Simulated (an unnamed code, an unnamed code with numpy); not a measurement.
# LuCuS2: pressure against V/V0, fitted and tested on a withheld row

System: LuCuS2, 1 Lu, 1 Cu and 2 S in the cell, space group P3m1. Cell as run: a = 3.799, b = 3.799, c = 5.989 Å, angles 90.0, 90.0, 120.0°, 4 atoms. From the study “LuCuS2: band edges against volume”.

Method: DFT PBEsol, scalar-relativistic, plane waves, PAW (unnamed code). Settings shared by all rows: cutoff 420 eV, 9×9×6 k-mesh. A parabola through the 4 points from -4.6 to 6.4 GPa with the conduction minimum at L gives a gap of 1.19 eV and a slope of -30 meV/GPa at zero pressure. Semilocal functionals usually give gaps that are too small, and light masses that are too light along with them. Spin–orbit coupling is left out, which can shift and split bands of the heavier elements.

The table, with one value held back:

```tsv
V/V0	pressure (GPa)
0.85	?
0.9	11.98
0.94	6.37
0.97	2.92
1.03	-2.47
1.06	-4.56
```

**Question.** Fit the rows given and predict the pressure at V/V0 = 0.85.

**Law.** The bulk modulus is B = −dP/d ln V, and it changes with volume, so the pressure is fitted as a parabola in u = ln(V/0.97). In symbols, P = c0 + c1 u + c2 u², with pressure in GPa.

**Fit.** Least squares on 5 rows gives c0 = 2.9169, c1 = -103.935 and c2 = 224.95.

```tsv
V/V0	u	computed	fit	computed − fit
0.9	-0.074901	11.98	11.964	0.016
0.94	-0.031416	6.37	6.404	-0.034
0.97	0	2.92	2.917	0.003
1.03	0.060018	-2.47	-2.511	0.041
1.06	0.088728	-4.56	-4.534	-0.026
```

At V = 0.97, where u = 0, the slope gives B = −dP/d ln V = 104 GPa. The fit crosses zero pressure at u = 0.03, V = 0.9996.

**Prediction.** At V/V0 = 0.85, u = -0.13206, so the law predicts 20.566 GPa. The computed value is 21.01 GPa, 0.444 above the prediction (2.2 % of it). The row lies beyond the fitted rows, so this is an extrapolation. The miss is 16 times the rms residual of the fit, 0.027.

So the prediction fails: the law follows the fitted rows but not this one.

Wall times in the study that this comes from, which may hold more runs than are used here (unnamed code, PBEsol, LuCuS2, 4 atoms, cutoff 420 eV), all on 4 threads of Arm Neoverse V2, shared host:

| run | k-mesh | dense mesh | runs | wall time |
| --- | --- | --- | --- | --- |
| SCF | 6×6×4 | – | 1 | 2.6 s |
| cell relaxation | 9×9×6 | – | 8 | 11 to 36 s each |
| SCF, dense-mesh levels and bands, from a saved state | 9×9×6 | 12×12×8 | 3 | 11 to 12 s each |
| SCF and states at listed k-points, from a saved state | 9×9×6 | – | 6 | 7.6 to 14 s each |
| SCF, dense-mesh levels and bands, from a saved state | 9×9×6 | 18×18×8 | 3 | 15 to 16 s each |

[Launcher and loader lines and one remark on files are left out of these logs.]

[Logs are printed without paths, hosts, clocks, repeated set-up lines and the standing remarks that a program may print on its own settings, such as how far it seeks lower states.]

[Hosts, paths, dates, database ids (printed as entryN), source tags and the programs' standing remarks are cut or masked in the printed files.]
